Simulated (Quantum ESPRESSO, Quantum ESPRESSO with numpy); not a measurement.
## TlBr: polar coupling, polarons and model mobilities

Estimate the carrier mobilities of TlBr from masses, dielectric constants, phonons and deformation potentials. The cell was relaxed beforehand at this level; its volume lies 11.5 % under that of the starting entry.

Method: DFT LDA, scalar-relativistic, plane waves, PseudoDojo norm-conserving pseudopotentials, in Quantum ESPRESSO 7.5.

## Step 1: The structure

The structure is cubic, space group Fm-3m (No. 225). Conventional cell: a = 6.417 Å, b = 6.417 Å, c = 6.417 Å, α = 90.00°, β = 90.00°, γ = 90.00°. Nearest to Tl lie 6 Br at 3.21 Å. Br has 6 Tl at 3.21 Å nearest. Farther neighbours and most contacts between anions are not listed.

## Step 2: Ground state

The self-consistent density of the unstrained cell, on which its band runs build.

scf.in

```
&control
   calculation = 'scf'
   prefix = 'x'
   outdir = './tmp'
   pseudo_dir = './pseudo'
   tprnfor = .true.
   tstress = .true.
/
&system
   ibrav = 0
   nat = 2
   ntyp = 2
   ecutwfc = 62.0
   occupations = 'fixed'
   nbnd = 12
/
&electrons
   conv_thr = 1.0d-12
   mixing_beta = 0.7
   electron_maxstep = 100
/
ATOMIC_SPECIES
 Tl    204.3800  Tl.upf
 Br     79.9040  Br.upf
CELL_PARAMETERS angstrom
     0.000000000    3.208717832    3.208717832
     3.208717832    0.000000000    3.208717832
     3.208717832    3.208717832    0.000000000
ATOMIC_POSITIONS crystal
 Tl     0.000000000   0.000000000   0.000000000
 Br     0.500000000   0.500000000   0.500000000
K_POINTS automatic
 6 6 6 0 0 0
```

Launch:

```bash
OMP_NUM_THREADS=1 mpirun -n 4 pw.x -nk 4 -in scf.in > scf.out
```

The log of the run:

```text
Program PWSCF v.7.5

     This program is part of the open-source Quantum ESPRESSO suite
     for quantum simulation of materials; please cite
         "P. Giannozzi et al., J. Phys.:Condens. Matter 21 395502 (2009);
         "P. Giannozzi et al., J. Phys.:Condens. Matter 29 465901 (2017);
         "P. Giannozzi et al., J. Chem. Phys. 152 154105 (2020);
     in publications or presentations arising from this work. More details at

     Message from routine setup:
[...]
Total force =     0.000000     Total SCF correction =     0.000000

     Computing stress (Cartesian axis) and pressure

          total   stress  (Ry/bohr**3)                   (kbar)     P=       -0.11
  -0.00000073   0.00000000   0.00000000           -0.11        0.00        0.00
   0.00000000  -0.00000073  -0.00000000            0.00       -0.11       -0.00
   0.00000000  -0.00000000  -0.00000073            0.00       -0.00       -0.11

     Writing all to output data dir ./tmp/x.save/ :
     XML data file, charge density, pseudopotentials, collected wavefunctions

   JOB DONE.
[key lines of the parts left out:]
!    total energy              =    -153.02294989 Ry
convergence has been achieved in  11 iterations
```

Elapsed: 4.3 s, on 4 MPI ranks of Arm Neoverse V2, shared host; peak memory 0.08 GiB.

Numbers from this step:

```yaml
free_energy: -2081.9833 eV
energy_per_atom: -1040.9916 eV
volume_per_atom: 33.04 Å³
pressure: -0.01100 GPa
gap_on_the_ground_state_mesh: 1.492 eV
```

At this level the gap is 1.49 eV on the k-mesh of the self-consistent run, which can miss the band edges.

## Step 3: Curvature at the band edges

Central differences along 13 directions give the curvature at each extremum. Two step lengths are used, which the caption names.

bands.in

```
&control
  verbosity = 'high'
   calculation = 'bands'
   prefix = 'x'
   outdir = './tmp'
   pseudo_dir = './pseudo'
/
&system
  nbnd = 18
   ibrav = 0
   nat = 2
   ntyp = 2
   ecutwfc = 62.0
   occupations = 'fixed'
/
&electrons
  diago_full_acc = .true.
  diago_thr_init = 1.0d-9
   conv_thr = 1.0d-12
   mixing_beta = 0.7
   electron_maxstep = 100
/
ATOMIC_SPECIES
 Tl    204.3800  Tl.upf
 Br     79.9040  Br.upf
CELL_PARAMETERS angstrom
     0.000000000    3.208717832    3.208717832
     3.208717832    0.000000000    3.208717832
     3.208717832    3.208717832    0.000000000
ATOMIC_POSITIONS crystal
 Tl     0.000000000   0.000000000   0.000000000
 Br     0.500000000   0.500000000   0.500000000
K_POINTS crystal
 106
   0.000000000  0.000000000 -0.500000000 1
   0.000000000  0.020427332 -0.479572668 1
   0.020427332  0.000000000 -0.479572668 1
   0.020427332  0.020427332 -0.500000000 1
   0.014444305  0.014444305 -0.471111390 1
  -0.014444305  0.014444305 -0.500000000 1
   0.014444305  0.028888610 -0.485555695 1
  -0.014444305  0.000000000 -0.485555695 1
      [... 98 more points cut here ...]
```

Launch:

```bash
OMP_NUM_THREADS=1 mpirun -n 4 pw.x -nk 4 -in bands.in > bands.out
```

The log of the run:

```text
[banner, memory and clock lines left out]
Program PWSCF v.7.5

     Atomic positions and unit cell read from directory:
     ./tmp/x.save/

     Message from routine setup:
     using ibrav=0 with symmetry is DISCOURAGED, use correct ibrav instead

     G-vector sticks info

     bravais-lattice index     =            0
     lattice parameter (alat)  =       8.5752  a.u.
     unit-cell volume          =     445.8833 (a.u.)^3
     number of atoms/cell      =            2
     number of atomic types    =            2
     number of electrons       =        20.00
[...]
-9.2733  -5.1850  -5.1842  -5.1360  -5.0793  -5.0791  -0.9095   3.1077
[...]
15.9777  17.4144

          k =-0.3536-0.3247 0.3536 (  3684 PWs)   bands (ev):

[...]
15.9777  17.4144

          k =-0.3536-0.3536 0.3824 (  3684 PWs)   bands (ev):

[...]
15.9777  17.4144

     [... levels at further points cut ...]
          k =-0.3202-0.3869 0.3202 (  3681 PWs)   bands (ev):

    -9.2735  -5.1833  -5.1813  -5.1353  -5.0796  -5.0789  -0.8950   3.0673
     3.0986   5.0060   6.6687   8.8387   8.8532  13.7425  15.6137  15.9341
    15.9798  17.3979

     XML data file, pseudopotentials, collected wavefunctions
```

Elapsed: 17 s, on 4 MPI ranks; peak memory 0.08 GiB.

This step gave:

| Quantity | Value |
| --- | --- |
| gap | 1.492 eV |
| least direct gap at the extrema | 1.492 eV |

Principal masses from central differences at 0.008 and 0.03 1/Å; none where several bands meet, where no mass tensor could be fitted or where the gap at the point is too small for a parabola; 0.04 and 0.08 1/Å away from Γ, extrapolated to zero step, since the plane-wave count jumps with k. Band extrema:

| band | point | k1 | k2 | k3 | valleys in the zone | degeneracy | E - E_VBM (eV) | direct gap there (eV) | m1 (m_e) | m2 (m_e) | m3 (m_e) | DOS mass of one valley (m_e) | conductivity mass (m_e) | non-parabolicity (1/eV) |
| --- | --- | --- | --- | --- | --- | --- | --- | --- | --- | --- | --- | --- | --- | --- |
| conduction | L | 0 | 0 | 0.5 | 4 | 1 | 1.492 | 1.492 | 0.235 | 0.273 | 0.273 | 0.26 | 0.259 | - |
| valence | L | 0 | 0 | 0.5 | 4 | 1 | 0 | 1.492 | 0.288 | 0.288 | 0.309 | 0.295 | 0.295 | - |

The refined gap is 1.492 eV, within a few meV of the value on the ground-state mesh. Spin–orbit coupling is left out, and with these heavy atoms it can move the edges and change the masses.

## Step 4: Deformation potentials

Levels of different cells share no zero. Differences between bands need none; single edges are taken against the potential at the nuclei and a deep semicore band.

This step: DFT LDA, scalar-relativistic, plane waves, PseudoDojo norm-conserving pseudopotentials (Quantum ESPRESSO with numpy post-processing).

Numbers from this step:

- bulk modulus: 26.5 GPa
- conduction volume potential: 0.05 eV, from the electrostatic potential at the nuclei
- valence volume potential: -4.311 eV, from the electrostatic potential at the nuclei
- C11: 63.6 GPa
- C12: 7.9 GPa
- C44: 2.8 GPa
- Ξu of the L valleys: 3.705 eV, Herring-Vogt Xi_u of that conduction valley
- effective acoustic potentials: 2.73 eV, electrons, as the scattering model takes them: the volume part, with a shear part where a uniaxial potential or b and d were obtained; below cubic symmetry the r.m.s. over the strain directions that were run, each counted once
- volume deformation potential of the gap: 4.361 eV, dE_gap/dlnV
- pressure coefficient of the gap: -164.4 meV/GPa

Central differences at +-0.01; hydro per unit volume strain; trig: xy = yz = xz; mean over a degenerate set; potential at the nuclei: smooth potential under a Gaussian of 0.2 Å, mean over atoms; neither reference gives absolute potentials. Deformation, by row:

| strain | band | point | kx (Å⁻¹) | ky (Å⁻¹) | kz (Å⁻¹) | dE/d(strain), from the electrostatic potential at the nuclei (eV) | the same from the deepest semicore band (eV) | lowest branch less the mean (eV) | highest branch less the mean (eV) |
| --- | --- | --- | --- | --- | --- | --- | --- | --- | --- |
| hydro | conduction | L | 0.49 | -0.49 | 0.49 | 0.05 | - | - | - |
| hydro | valence | L | 0.49 | -0.49 | 0.49 | -4.311 | - | - | - |
| zz | conduction | L | 0.49 | -0.49 | 0.49 | 0.05 | -2.3 | - | - |
| zz | valence | L | 0.49 | -0.49 | 0.49 | -4.319 | -6.668 | - | - |
| trig | conduction | L | 0.49 | -0.49 | 0.49 | -2.48 | - | - | - |
| trig | conduction | L | -0.49 | -0.49 | -0.49 | 7.4 | - | - | - |
| trig | valence | L | 0.49 | -0.49 | 0.49 | -2.202 | - | - | - |
| trig | valence | L | -0.49 | -0.49 | -0.49 | 6.606 | - | - | - |

One per cent more volume, by uniform scaling, moves the gap of 1.49 eV by +44 meV.

## Step 5: Zone-centre phonons and dielectric response

Polar scattering is set by the two dielectric constants and the longitudinal optical modes, which linear response at the zone centre gives.

This step: DFT LDA, scalar-relativistic, plane waves, PseudoDojo norm-conserving pseudopotentials (Quantum ESPRESSO 7.5).

ph.in

```
phonons
&inputph
   prefix = 'x'
   outdir = './tmp'
   fildyn = 'g.dyn'
   tr2_ph = 1.0d-16
   epsil = .true.
/
0.000000000 0.000000000 0.000000000
```

scf.in is that of step 2.

Launch:

```bash
OMP_NUM_THREADS=1 mpirun -n 4 ph.x -nk 4 -in ph.in > ph.out
```

The log of the run:

```text
[banner, memory and clock lines left out]
Program PHONON v.7.5

     ./tmp/x.save/

     IMPORTANT: XC functional enforced from input :
     Exchange-correlation= PW
                           (   1   4   0   0   0   0   0)
     Any further DFT definition will be discarded
     Please, verify this is what you really want

     G-vector sticks info

     Reading collected, re-writing distributed wavefunctions in ./tmp/

     Number and degeneracy of irreps per q-point
       N         xq(1)         xq(2)         xq(3)   N irreps
[...]
freq (    1) =       0.090659 [THz] =       3.024049 [cm-1]
     freq (    2) =       0.090659 [THz] =       3.024049 [cm-1]
     freq (    3) =       0.090659 [THz] =       3.024049 [cm-1]
     freq (    4) =       2.034355 [THz] =      67.858778 [cm-1]
     freq (    5) =       2.034355 [THz] =      67.858778 [cm-1]
     freq (    6) =       2.034355 [THz] =      67.858778 [cm-1]
 **************************************************************************

     Mode symmetry, O_h (m-3m)  point group:

     freq (   1-   3) =          3.0  [cm-1]   --> T_1u G_15  G_4- I
     freq (   4-   6) =         67.9  [cm-1]   --> T_1u G_15  G_4- I
```

It took 76 s on 4 MPI ranks; peak memory 0.26 GiB.

This step gave:

| Item | Value |
| --- | --- |
| Γ frequencies | 3.02, 3.02, 3.02, 67.86, 67.86, 67.86 cm⁻¹ (negative: imaginary), no sum rule, no LO-TO term |
| Γ symmetry | T_1u G_15 G_4- I, T_1u G_15 G_4- I, T_1u G_15 G_4- I, T_1u G_15 G_4- I, T_1u G_15 G_4- I, T_1u G_15 G_4- I |

ε∞:

```
6.19 0.00 0.00
0.00 6.19 0.00
0.00 0.00 6.19
```

Born charge (rows field, columns displacement), before the sum rule (e), principal values of the symmetric part by kind of site:

| atom | atoms with these values | low | middle | high | mean |
| --- | --- | --- | --- | --- | --- |
| Tl1 | 1 | 1.95 | 1.95 | 1.95 | 1.95 |
| Br2 | 1 | -1.96 | -1.96 | -1.96 | -1.96 |

In full for Br2:

```
-1.96  0.00  0.00
 0.00 -1.96  0.00
 0.00  0.00 -1.96
```

Normalised displacements of the dynamical-matrix file; no sum rule. Modes at Γ, with each element's share of the kinetic energy:

| mode | frequency (cm⁻¹) | symmetry | Tl % | Br % |
| --- | --- | --- | --- | --- |
| 1 | 3.0 | T_1u G_15 G_4- I | 72 | 28 |
| 2 | 3.0 | T_1u G_15 G_4- I | 72 | 28 |
| 3 | 3.0 | T_1u G_15 G_4- I | 72 | 28 |
| 4 | 67.9 | T_1u G_15 G_4- I | 28 | 72 |
| 5 | 67.9 | T_1u G_15 G_4- I | 28 | 72 |
| 6 | 67.9 | T_1u G_15 G_4- I | 28 | 72 |

Displacements in mode 5 (67.9 cm⁻¹), the largest set to 1:
```
Tl1  0.13 -0.08 -0.39
Br2 -0.33  0.21  1.00
```

The ε∞ is isotropic, 6.19. Mean Born charge (rows field, columns displacement), before the sum rule: Tl1 1.95, Br2 -1.96 e.

## Step 6: Modes, infrared intensities and the static constant

The dynamical matrix is diagonalised with the sum rule, and the modes' dipoles give the ionic part of the static constant.

dynmat.in

```
&input
   fildyn = 'g.dyn'
   asr = 'simple'
   fileig = 'dynmat.eig'
   lperm = .true.
/
```

Launch:

```bash
dynmat.x -in dynmat.in > dynmat.out
```

The log of the run:

```text
[banner, memory and clock lines left out]
Program DYNMAT v.7.5

     Reading Dynamical Matrix from file g.dyn
     ...Force constants read
     ...epsilon and Z* read
     A direction for q was not specified:TO-LO splitting will be absent

     Polarizability (A^3 units)
     multiply by 0.366516 for Clausius-Mossotti correction
        27.263364    0.000000   -0.000000
        -0.000000   27.263364    0.000000
        -0.000000   -0.000000   27.263364

     IR activities are in (D/A)^2/amu units

# mode   [cm-1]    [THz]      IR
    1     -0.00   -0.0000    0.0000
    2     -0.00   -0.0000    0.0000
    3     -0.00   -0.0000    0.0000
    4     67.76    2.0313    1.5339
    5     67.76    2.0313    1.5339
    6     67.76    2.0313    1.5339

Electronic dielectric permittivity tensor (relative, adimensional)
[...]
... with zone-center polar mode contributions
[...]
0.000000   16.970235    0.000000
         0.000000    0.000000   16.970235
```

Elapsed: 0.47 s, on 1 thread; peak memory 0.26 GiB.

This step gave:

```yaml
frequencies: 0, 0, 0, 67.76, 67.76, 67.76 cm⁻¹
```

Unit eigenvectors of the mass-weighted matrix after the sum rule; no LO-TO term. Modes at Γ, with each element's share of the kinetic energy:

| mode | frequency (cm⁻¹) | symmetry | Tl % | Br % |
| --- | --- | --- | --- | --- |
| 1 | 0.0 | T_1u G_15 G_4- I | 72 | 28 |
| 2 | 0.0 | T_1u G_15 G_4- I | 72 | 28 |
| 3 | 0.0 | T_1u G_15 G_4- I | 72 | 28 |
| 4 | 67.8 | T_1u G_15 G_4- I | 28 | 72 |
| 5 | 67.8 | T_1u G_15 G_4- I | 28 | 72 |
| 6 | 67.8 | T_1u G_15 G_4- I | 28 | 72 |

Each mode apart, no LO-TO term. Lines of the infrared spectrum (strongest = 100):

| position (cm⁻¹) | lines merged | label | IR intensity, relative |
| --- | --- | --- | --- |
| 68 | 3 | T_1u G_15 G_4- I | 100 |

ε₀ (ions relaxed, fixed cell):

```
16.97  0.00  0.00
 0.00 16.97  0.00
 0.00  0.00 16.97
```

The highest mode in this list at Γ, 67.8 cm⁻¹, is mostly motion of Br (72 % of the kinetic energy). The infrared spectrum is led by the line at 68 cm⁻¹ (T_1u G_15 G_4- I).

(Continued in part 2 of 2.)

[Launcher and loader lines and one remark on files are left out of these logs.]

[Logs are printed without paths, hosts, clocks, repeated set-up lines and the standing remarks that a program may print on its own settings, such as how far it seeks lower states.]

[Hosts, paths, dates, database ids (printed as entryN), source tags and the programs' standing remarks are cut or masked in the printed files.]
